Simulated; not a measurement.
**The vacancy V_O in CaO (Fm-3m) at charge +2**

Wanted: the geometry of V_O at charge +2 in CaO (Fm-3m), and the states that it brings. We take a cell of 64 host atoms with 1 O taken out.

Method: plane-wave PAW DFT, r2SCAN; relaxation and single points of a defect supercell at fixed charge in a uniform background.

### Step 1. The structure

The cell holds 63 atoms: 32 Ca and 31 O. Cell: a = 9.591 Å, b = 9.591 Å, c = 9.591 Å, α = 90.0°, β = 90.0°, γ = 90.0°. It derives from CaO (space group Fm-3m). Nearest the centre at fractional (0.250, 0.500, 0.500): Ca28 at 2.40 Å, Ca56 at 2.40 Å, Ca25 at 2.40 Å, Ca12 at 2.40 Å, Ca19 at 2.40 Å, Ca27 at 2.40 Å, O30 at 3.39 Å, O61 at 3.39 Å. The cell carries charge +2.

Known beforehand: the electronic dielectric constant, 3.85, and the static one, 16.67, computed on the host (DFPT, PBEsol, on the r2SCAN cell), and a cell off the functional's own equilibrium shifts the ionic part.

The cell's shortest repeat is 9.6 Å.

### Step 2. Relaxation, r2SCAN

Random displacements of about 0.05 Å break the site symmetry at the start, so that the relaxation can reach a distorted minimum if there is one. Forces are taken at one point at (¼, ¼, ¼). The cell holds 2 electrons fewer than the neutral one, with a uniform background that keeps it neutral on the whole.

qp2.relax/input.yaml reads:

```yaml
crystal:
  lattice:
    - [9.59076955, 0.0, 0.0]
    - [0.0, 9.59076955, 0.0]
    - [0.0, 0.0, 9.59076955]
  atoms:
    - { symbol: Ca, position: [0.0, 0.0, 0.0] }
    - { symbol: Ca, position: [0.0, 0.25, 0.25] }
    - { symbol: Ca, position: [0.25, 0.0, 0.25] }
    - { symbol: Ca, position: [0.25, 0.25, 0.0] }
    - { symbol: O, position: [0.0, 0.0, 0.25] }
    - { symbol: O, position: [0.0, 0.25, 0.0] }
    - { symbol: O, position: [0.25, 0.0, 0.0] }
    - { symbol: O, position: [0.25, 0.25, 0.25] }
    - { symbol: Ca, position: [0.0, 0.0, 0.5] }
    - { symbol: Ca, position: [0.0, 0.25, 0.75] }
    - { symbol: Ca, position: [0.25, 0.0, 0.75] }
    - { symbol: Ca, position: [0.25, 0.25, 0.5] }
    - { symbol: O, position: [0.0, 0.0, 0.75] }
    - { symbol: O, position: [0.0, 0.25, 0.5] }
    - { symbol: O, position: [0.25, 0.0, 0.5] }
    - { symbol: O, position: [0.25, 0.25, 0.75] }
    - { symbol: Ca, position: [0.0, 0.5, 0.0] }
    - { symbol: Ca, position: [0.0, 0.75, 0.25] }
    - { symbol: Ca, position: [0.25, 0.5, 0.25] }
    - { symbol: Ca, position: [0.25, 0.75, 0.0] }
    - { symbol: O, position: [0.0, 0.5, 0.25] }
    - { symbol: O, position: [0.0, 0.75, 0.0] }
    - { symbol: O, position: [0.25, 0.5, 0.0] }
    - { symbol: O, position: [0.25, 0.75, 0.25] }
    - { symbol: Ca, position: [0.0, 0.5, 0.5] }
    - { symbol: Ca, position: [0.0, 0.75, 0.75] }
    - { symbol: Ca, position: [0.25, 0.5, 0.75] }
    - { symbol: Ca, position: [0.25, 0.75, 0.5] }
    - { symbol: O, position: [0.0, 0.5, 0.75] }
    - { symbol: O, position: [0.0, 0.75, 0.5] }
    - { symbol: O, position: [0.25, 0.75, 0.75] }
    - { symbol: Ca, position: [0.5, 0.0, 0.0] }
    - { symbol: Ca, position: [0.5, 0.25, 0.25] }
    - { symbol: Ca, position: [0.75, 0.0, 0.25] }
    - { symbol: Ca, position: [0.75, 0.25, 0.0] }
    - { symbol: O, position: [0.5, 0.0, 0.25] }
    - { symbol: O, position: [0.5, 0.25, 0.0] }
    - { symbol: O, position: [0.75, 0.0, 0.0] }
    - { symbol: O, position: [0.75, 0.25, 0.25] }
    - { symbol: Ca, position: [0.5, 0.0, 0.5] }
    - { symbol: Ca, position: [0.5, 0.25, 0.75] }
    - { symbol: Ca, position: [0.75, 0.0, 0.75] }
    - { symbol: Ca, position: [0.75, 0.25, 0.5] }
    - { symbol: O, position: [0.5, 0.0, 0.75] }
    - { symbol: O, position: [0.5, 0.25, 0.5] }
    - { symbol: O, position: [0.75, 0.0, 0.5] }
    - { symbol: O, position: [0.75, 0.25, 0.75] }
    - { symbol: Ca, position: [0.5, 0.5, 0.0] }
    - { symbol: Ca, position: [0.5, 0.75, 0.25] }
    - { symbol: Ca, position: [0.75, 0.5, 0.25] }
    - { symbol: Ca, position: [0.75, 0.75, 0.0] }
    - { symbol: O, position: [0.5, 0.5, 0.25] }
    - { symbol: O, position: [0.5, 0.75, 0.0] }
    - { symbol: O, position: [0.75, 0.5, 0.0] }
    - { symbol: O, position: [0.75, 0.75, 0.25] }
    - { symbol: Ca, position: [0.5, 0.5, 0.5] }
    - { symbol: Ca, position: [0.5, 0.75, 0.75] }
    - { symbol: Ca, position: [0.75, 0.5, 0.75] }
    - { symbol: Ca, position: [0.75, 0.75, 0.5] }
    - { symbol: O, position: [0.5, 0.5, 0.75] }
    - { symbol: O, position: [0.5, 0.75, 0.5] }
    - { symbol: O, position: [0.75, 0.5, 0.5] }
    - { symbol: O, position: [0.75, 0.75, 0.75] }
  host:
    repeats: [2, 2, 2]
    atoms:
      - { symbol: Ca, position: [0.0, 0.0, 0.0] }
      - { symbol: Ca, position: [0.0, 0.5, 0.5] }
      # ... 6 more atoms of the perfect host
total_charge: 2
basis:
  ecutwfc: 500
  xc_grid: 2
hamiltonian:
  xc: r2scan
  pseudopotentials: { kind: paw, paw: { folder: soft_1 } }
kpoints:
  mp_grid: { grid: [1, 1, 1], shift: [0.25, 0.25, 0.25] }
scf:
  occupations: { method: fixed }
  max_iter: 100
output:
  forces: true
  charged_corrections:
    epsilon: 3.85
    static_epsilon: 16.67
    defect_position: [0.25, 0.5, 0.5]
relax:
  f_tol: 0.02
  max_steps: 80
  random_displacement: { amplitude: 0.05, seed: 3885 }
checkpoint:
  write: "../qp2.relax.run"
  compress: false
  write_wavefunctions: true
  write_every: 100000
```

Run with:

```
> dft run input.yaml --threads 4 --pin off --max-ram 15073MiB --backend cpu --events-out ev --progress --plain --runs-dir out
```

Numbers of over 12 decimals in the logs are rounded to 6 here.

The log of the run:

```text
[... repeated set-up lines and file paths are left out, and long positions are rounded to six places ...]
Engine: dft, aarch64-unknown-linux-gnu
Pseudopotentials: kind: paw
Pseudopotential: Ca, paw, valence charge 10, recommended cutoff 500 eV (meta_gga), soft_1/Ca.paw
Pseudopotential: O, paw, valence charge 6, recommended cutoff 500 eV (meta_gga), soft_1/O.paw
Functional definition: r2SCAN
  parameter k0 = 0.174
  parameter k1 = 0.065
  parameter a1 = 4.9479
  exchange = r2scan_x(k0 = k0, k1 = k1, a1 = a1)
  correlation = r2scan_c
Crystal: 63 atoms, lattice volume = 882.186 Å³
Basis set: ecut = 500 eV, 22335 PW (Γ), exchange–correlation on 144×144×144 points (8 copies of the dense FFT grid, shifted against one another)
Bands: 315, of which v1, the nominal top of the filled ones, is band 252 counted from 1 (251 counted from 0)
Symmetry: 1 space group operations
k-points: 1
Non-local potential: Ca, projectors of the file, l = 0: 3, l = 1: 2, l = 2: 2
Non-local potential: O, projectors of the file, l = 0: 2, l = 1: 2, l = 2: 1
PAW form: soft (Blöchl's): semilocal exchange-correlation on the pseudo side does not see the compensation charge
PAW frozen core: Ca, regenerated for the run's functional (the file was generated under x = pbe(κ = 0.804, μ = 0.219515), c = pbe(β = 0.066725))
PAW frozen core: O, regenerated for the run's functional (the file was generated under x = pbe(κ = 0.804, μ = 0.219515), c = pbe(β = 0.066725))
PAW one-centre angular grid: Ca, 302 points (default); XC on 160 Gauss nodes
PAW one-centre angular grid: O, 302 points (default); XC on 160 Gauss nodes
Initial density: superposition of atomic densities (chi_scale 0.1, normalization cell, long waves kept (reshape's long-wave potential 0.37 eV rms))
Initial wavefunctions: pseudopotential atomic-orbital guess
Functional: x = r2scan, c = r2scan; τ floored in thin density (d = 2e-4 eV/Å³)
SCF iter   1: F=—  HF=-76061.858723 eV  |F-HF|=—  |Δ(HF+E_count)|=         —  Δρ=8.69e-2  dr2=5.97e1  dr2_τ=1.44e0  ethr=3.10e-3  ⟨swp⟩=6.0  Hψ=968  notcnv=0  defer=60
preconditioner: auto → Resta (q_TF=auto, 2.485 Å⁻¹)  ε∞=3.1  [insulator: Δε(μ)=0.635 eV  Ē_g=18.004 eV  n_scr=250 (ndim 8)  ℏωp=26.2 eV  f_vac=0.000  ε∞_Penn≈3.1]
SCF iter   2: F=—  HF=-76055.035650 eV  |F-HF|=—  |Δ(HF+E_count)|=    6.82e0  Δρ=3.78e-2  dr2=1.53e1  dr2_τ=1.90e0  ethr=3.10e-3  ⟨swp⟩=3.0  Hψ=599  notcnv=0  defer=59
SCF iter   3: F=—  HF=-76054.076433 eV  |F-HF|=—  |Δ(HF+E_count)|=   9.59e-1  Δρ=1.85e-2  dr2=3.28e0  dr2_τ=2.38e-1  ethr=3.03e-3  ⟨swp⟩=2.0  Hψ=389  notcnv=0  defer=59
SCF iter   4: F=—  HF=-76055.128299 eV  |F-HF|=—  |Δ(HF+E_count)|=    1.05e0  Δρ=5.80e-3  dr2=3.19e-1  dr2_τ=1.67e-2  ethr=6.51e-4  ⟨swp⟩=3.0  Hψ=520  notcnv=0  defer=61
SCF iter   5: F=—  HF=-76055.201457 eV  |F-HF|=—  |Δ(HF+E_count)|=   7.32e-2  Δρ=3.02e-3  dr2=7.11e-2  dr2_τ=7.62e-3  ethr=6.33e-5  ⟨swp⟩=3.0  Hψ=562  notcnv=0  defer=61
SCF iter   6: F=—  HF=-76055.189753 eV  |F-HF|=—  |Δ(HF+E_count)|=   1.17e-2  Δρ=5.23e-4  dr2=1.87e-3  dr2_τ=2.46e-4  ethr=1.41e-5  ⟨swp⟩=2.0  Hψ=382  notcnv=0  defer=61
SCF iter   7: F=—  HF=-76055.193365 eV  |F-HF|=—  |Δ(HF+E_count)|=   3.61e-3  Δρ=2.16e-4  dr2=4.29e-4  dr2_τ=3.60e-5  ethr=3.71e-7  ⟨swp⟩=2.0  Hψ=569  notcnv=0  defer=61
SCF iter   8: F=—  HF=-76055.193413 eV  |F-HF|=—  |Δ(HF+E_count)|=   4.86e-5  Δρ=1.22e-4  dr2=1.30e-4  dr2_τ=1.17e-5  ethr=8.52e-8  ⟨swp⟩=2.0  Hψ=481  notcnv=0  defer=61
SCF iter   9: F=-76055.193422 eV  HF=-76055.193420 eV  |F-HF|=2.24e-6  |Δ(HF+E_count)|=   6.62e-6  Δρ=2.62e-5  dr2=8.57e-6  dr2_τ=4.26e-7  ethr=1.98e-9  ⟨swp⟩=2.0  Hψ=1052  notcnv=0
SCF 1 converged in 9 iterations: F = -76055.193422 eV  dr2 = 8.57e-6
  greatest PAW one-centre occupation: 0.995 electrons in one spin orbital (limit 2), on the Ca atom at site 40 (counted from 0), in its partial waves of l = 0
relax step   1: F+E_penalty+E_count = -76055.19342218 eV  Δ(F+E_penalty+E_count) = +0.000e0 eV  max|allowed force component| = 2.850e0 eV/Å  Δτ_max = 0.0000 Å  (9 SCF iters, dr2 threshold 1.00e-5 eV, accepted)
[... the SCF cycles and remarks between the steps are left out from here to the last step ...]
relax step   2: F+E_penalty+E_count = -76057.49746790 eV  Δ(F+E_penalty+E_count) = -2.304e0 eV  max|allowed force component| = 4.332e-1 eV/Å  Δτ_max = 0.1948 Å  (6 SCF iters, dr2 threshold 1.00e-4 eV, accepted)
relax step   3: F+E_penalty+E_count = -76057.75585044 eV  Δ(F+E_penalty+E_count) = -2.584e-1 eV  max|allowed force component| = 1.217e-1 eV/Å  Δτ_max = 0.0604 Å  (6 SCF iters, dr2 threshold 1.17e-5 eV, accepted)
relax step   4: F+E_penalty+E_count = -76057.76131899 eV  Δ(F+E_penalty+E_count) = -5.469e-3 eV  max|allowed force component| = 5.120e-3 eV/Å  Δτ_max = 0.0116 Å  (6 SCF iters, dr2 threshold 9.25e-7 eV, accepted)
iter 1 solved again at ethr=5.45e-11 eV; its pass at ethr=3.10e-3 eV (dr2=2.75e-7 eV) is discarded
SCF iter   1: F=—  HF=-76057.761319 eV  |F-HF|=—  |Δ(HF+E_count)|=         —  Δρ=6.37e-6  dr2=2.73e-7  dr2_τ=3.16e-8  ethr=5.45e-11  ⟨swp⟩=1.0  Hψ=765  notcnv=0  defer=59
SCF iter   2: F=-76057.761319 eV  HF=-76057.761319 eV  |F-HF|=9.39e-9  |Δ(HF+E_count)|=   5.54e-9  Δρ=2.59e-6  dr2=4.78e-8  dr2_τ=9.68e-9  ethr=1.98e-11  ⟨swp⟩=2.0  Hψ=1013  notcnv=0
SCF 5 converged in 2 iterations: F = -76057.761319 eV  dr2 = 4.78e-8
relax step   5: F+E_penalty+E_count = -76057.76131910 eV  Δ(F+E_penalty+E_count) = -1.148e-7 eV  max|allowed force component| = 4.866e-3 eV/Å  Δτ_max = 0.0000 Å  (2 SCF iters, accepted)
NSCF: frozen V_eff on 1 k-points
the band table was solved once a step of the walk had ended and its energy, with any forces and stress, was formed, with the checks that follow a solve (1396 applications of the Hamiltonian). They found nothing against the state; [...]
iter 1 solved again at ethr=9.42e-12 eV; its pass at ethr=3.10e-3 eV (dr2=4.75e-8 eV) is discarded
SCF iter   1: F=—  HF=-76057.761319 eV  |F-HF|=—  |Δ(HF+E_count)|=         —  Δρ=2.59e-6  dr2=4.78e-8  dr2_τ=9.67e-9  ethr=9.42e-12  ⟨swp⟩=1.0  Hψ=877  notcnv=0
SCF iter   2: F=-76057.761319 eV  HF=-76057.761319 eV  |F-HF|=7.23e-9  |Δ(HF+E_count)|=   1.19e-8  Δρ=1.42e-6  dr2=1.65e-8  dr2_τ=1.47e-9  ethr=9.42e-12  ⟨swp⟩=3.0  Hψ=691  notcnv=0
SCF 6 converged in 2 iterations: F = -76057.761319 eV  dr2 = 1.65e-8
NSCF: frozen V_eff on 1 k-points
the band table was solved once a step of the walk had ended and its energy, with any forces and stress, was formed, with the checks that follow a solve (948 applications of the Hamiltonian). They found nothing against the state; [...]
SCF converged after 2 iterations
Free energy (F): -76057.761319 eV
Harris-Foulkes:  -76057.761319 eV  (|F-HF|=7.23e-9)
Internal energy: -76057.761319 eV  (E = F + TS)
E sigma→0 (E₀):  -76057.761319 eV
Fermi energy:    7.242111 eV
--- Per-component energies (eV) ---
  E_band       = -3637.422919
  E_kinetic    = 13462.696554
  E_local      = -28934.967433  (includes V_loc(G=0)·N_el)
  E_nonlocal   = 4466.262310
  E_hartree    = 9713.922462
  E_xc         = -6317.499537
  E_vxc        = -8995.044187  (∫ρ·V_xc dr)
  E_paw        = -32978.278804  (= ΣΔE_a)
  E_vpaw       = -3616.969425  (= ΣTr[D̂ρ^β])
  E_aug_tail   = 0.008241  (compensation charges beyond the density's cutoff)
  E_vtau       = 552.746640  (kinetic-family band-sum trace: ∫τ·v_τ [+ j·A + Jᵃ·Aᵃ] dr)
  E_ewald      = -35461.853641
  E_core_change = -8.051472  (= ΣΔE_core)
  E_smearing   = -0.000000  (= −TS)
  E_closure    = -0.000000  (closes the sum)
  E_deformation_potential = 38.414858  (in the stress; not in F)
  Σ components = -76057.761319   (vs F -76057.761319, Δ=0.00e0)
--- Forces (eV/Å), atoms counted from 1 ---
  atom   1  Ca     0.00207626    -0.00004841     0.00038469
  atom   2  Ca     0.00058504    -0.00194623    -0.00049853
  [... 9 atoms left out ...]
  atom  12  Ca     0.00035327     0.00352039     0.00117829
  [... 6 atoms left out ...]
  atom  19  Ca    -0.00037867     0.00084212     0.00302941
  [... 4 atoms left out ...]
  atom  24  O     -0.00019631    -0.00171833     0.00014698
  atom  25  Ca     0.00172090    -0.00152615     0.00007679
  [... 1 atom left out ...]
  atom  27  Ca    -0.00233278    -0.00154851    -0.00514511
  atom  28  Ca     0.00095229    -0.00200673    -0.00022435
  atom  29  O      0.00130933    -0.00016060    -0.00142264
  atom  30  O      0.00004486    -0.00056603    -0.00009490
  atom  31  O     -0.00056385    -0.00104657    -0.00211179
  [... 24 atoms left out ...]
  atom  56  Ca    -0.00231199    -0.00159251    -0.00057284
  [... 7 atoms left out ...]
  max |Σ_I F_I| component: 2.86e-2 eV/Å
--- Charged-cell corrections in eV (Makov–Payne, q = +2.000 e, ε = 16.670) ---
  F (periodic)     = -76057.761319  (uncorrected; the corrections below are reported, never added to it)
  E_corr1          = +0.511090  (monopole, q²α_M/2εL)
  F Makov-Payne    = -76057.250229  (F + E_corr1; no measured alignment; for a localised charge, not one spread in a band: unchecked)
  no potential alignment in this run, which stands beside a crystal: run the host's input off dft write-host-input, and read the two finished runs by dft place-levels (neither reads a slab, a wire or a sheet, whose cell leaves a vacuum)
--- Band table (eV) ---
  k-point 0: bands = ["-31.8331", "-31.8175", "-31.8170", "-31.8155", [... 307 left out ...] "15.5829", "15.6017", "15.6278", "15.6280"]
--- Relaxed structure (5 steps of the walk, 5 accepted, 0 SCFs on fresh bases) ---
  F+E_penalty+E_count = -76057.76131910 eV   max|allowed force component| = 4.866e-3 eV/Å
  atoms:
    - { symbol: Ca, position: [-0.001616, 0.000145, 8.70235418745956e-5] }
    - { symbol: Ca, position: [-0.000187, 0.250050, 0.249979] }
    [... 9 atoms left out ...]
    - { symbol: Ca, position: [0.249954, 0.230692, 0.500135] }
    [... 6 atoms left out ...]
    - { symbol: Ca, position: [0.249965, 0.500188, 0.230633] }
    [... 4 atoms left out ...]
    - { symbol: O, position: [0.249954, 0.745765, 0.254548] }
    - { symbol: Ca, position: [-0.019514, 0.500218, 0.500138] }
    [... 1 atom left out ...]
    - { symbol: Ca, position: [0.249947, 0.500148, 0.769652] }
    - { symbol: Ca, position: [0.249905, 0.769672, 0.500104] }
    - { symbol: O, position: [0.004354, 0.500152, 0.745708] }
    - { symbol: O, position: [0.004378, 0.745756, 0.500103] }
    - { symbol: O, position: [0.249939, 0.745701, 0.745676] }
    [... 24 atoms left out ...]
    - { symbol: Ca, position: [0.519436, 0.500170, 0.500084] }
    [... 7 atoms left out ...]
```

It took 1.8 min on 4 threads of Arm Neoverse V2, shared host; peak memory 2.2 GiB; 6.9 min of CPU time.

Relaxation path:

```
step  energy less that of the first step (eV)  largest force component (eV/Å)
   1                                   0.0000                          2.8499
   2                                  -2.3040                          0.4332
   3                                  -2.5624                          0.1217
   4                                  -2.5679                          0.0051
   5                                  -2.5679                          0.0049
```

The atoms that moved most (Å, from the sites as typed, ahead of the random displacement):

```
atom      dx      dy      dz  length
Ca27   0.000   0.000   0.187   0.187
Ca28   0.000   0.187   0.000   0.187
Ca56   0.187   0.000   0.000   0.187
Ca19   0.000   0.000  -0.187   0.187
Ca12   0.000  -0.187   0.000   0.187
Ca25  -0.187   0.001   0.000   0.187
 O14   0.043   0.043   0.000   0.061
  O8   0.000   0.043   0.043   0.061
```

The largest force component ends at 0.0049 eV/Å, within the tolerance of 0.02 eV/Å. The energy fell by 2.57 eV, counted from the randomly displaced start.

The atoms nearest to the centre after the run:

```
atom  distance (Å)
Ca12         2.583
Ca19         2.583
Ca56         2.584
Ca25         2.585
Ca27         2.586
Ca28         2.586
  O8         3.328
 O45         3.329
 O14         3.330
 O52         3.330
 O21         3.330
 O16         3.331
 O60         3.331
 O61         3.331
 O24         3.331
 O29         3.332
```

(Continued in part 2 of 2.)

[Logs are printed without paths, hosts, clocks, repeated set-up lines and the standing remarks that a program may print on its own settings, such as how far it seeks lower states.]

[Hosts, paths, dates, database ids (printed as entryN), source tags and the programs' standing remarks are cut or masked in the printed files.]

[A defect's name tells the site on which it was built; relaxed atoms can leave that site.]

[For some hosts the program warned that the k-mesh of the response run may be too coarse for force constants and the static dielectric constant; such warnings are not shown here.]
